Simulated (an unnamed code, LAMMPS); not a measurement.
## Liquid mixture of pyridine and H2O at 300 K (123 atoms): a reference run and its variants

Density of this cell: 0.994 g/cm³. The cell holds 123 atoms: 15 C, 3 N, 75 H and 30 O. Cell: a = 10.912 Å, b = 10.912 Å, c = 10.912 Å, α = 90.0°, β = 90.0°, γ = 90.0°. 3 pyridine, 30 H2O placed at random, at 0.994 g/cm³; overlaps pushed apart, then 10 ps at 450 K with MMFF94 bonds, angles, torsions, charges and radii (Halgren, J. Comput. Chem. 17, 490 (1996)) in harmonic and 12-6 forms; SPC/E water (Berendsen, Grigera and Straatsma, J. Phys. Chem. 91, 6269 (1987)). Snapshot after 20 ps at 300 K and fixed volume.

Geometry: as built.

Reference run: Kohn-Sham DFT, PBE+D3(BJ), PAW (set soft_2), plane waves (unnamed code), cutoff 420 eV, Γ point, fermi-dirac smearing of 0.025 eV.

- r.m.s. force component: 0.6873 eV/Å
- pressure: -1.36 GPa
- gap (highest filled to lowest empty level): 3.54 eV
- SCF cycles: 9
- time: 14 s on 4 threads of Arm Neoverse V2, shared host

**Question.** The same geometry is run again with each of these changes. How far do the results move, and how long does each run take?
- spin polarised
- cutoff 500 eV
- cutoff 200 eV
- functional r2SCAN+D3(BJ) (500 eV)

Differences are against the plane-wave reference (Kohn-Sham DFT, PBE+D3(BJ), PAW (set soft_2), plane waves), whose r.m.s. force component is 0.687 eV/Å. Energies are set beside the reference only for runs with its functional, potentials and electron count. The program adds a Pulay correction for the finite basis to its stress, so pressure follows the cutoff otherwise than in a code without one. Times are for 4 threads of Arm Neoverse V2, shared host. The reference's time includes ELF and grids, which some other runs skip.

```csv
run,"Δ force, r.m.s. (meV/Å)",share of r.m.s. force (%),Δ energy (meV/atom),Δ pressure (GPa),Δ gap (eV),cycles,time,host memory (GiB)
reference,-,-,-,-,-,9,14 s,1.4
spin polarised §,0.023,0.0034,0,0,0,12,15 s,1.6
cutoff 500 eV,5.38,0.783,-3.49,-0.0295,1.0e-4,9,14 s,1.7
cutoff 200 eV,526,76.6,1931,-1.25,0.0808,10,5.7 s,0.67
functional r2SCAN+D3(BJ) (500 eV),239,34.8,-,-1.84,0.439,9,32 s,3.1
```

§ No starting moments were typed, so this run doesn't test for magnetism.

The change to functional r2SCAN+D3(BJ) (500 eV) moves the forces by 239 meV/Å r.m.s. (35 %). Left aside, for changing more than the model or being in doubt: spin polarised (0.023 meV/Å). Among numerical settings the force difference runs from 5.4 meV/Å (cutoff 500 eV) to 526 meV/Å (cutoff 200 eV). 

[Logs are printed without paths, hosts, clocks, repeated set-up lines and the standing remarks that a program may print on its own settings, such as how far it seeks lower states.]

[Hosts, paths, dates, database ids (printed as entryN), source tags and the programs' standing remarks are cut or masked in the printed files.]

[The MMFF94 radii named for the starting cell were scaled by 0.96; in molecules described by MMFF94, hydrogen bound to N, O or S took a small fixed 12-6 site in their place.]
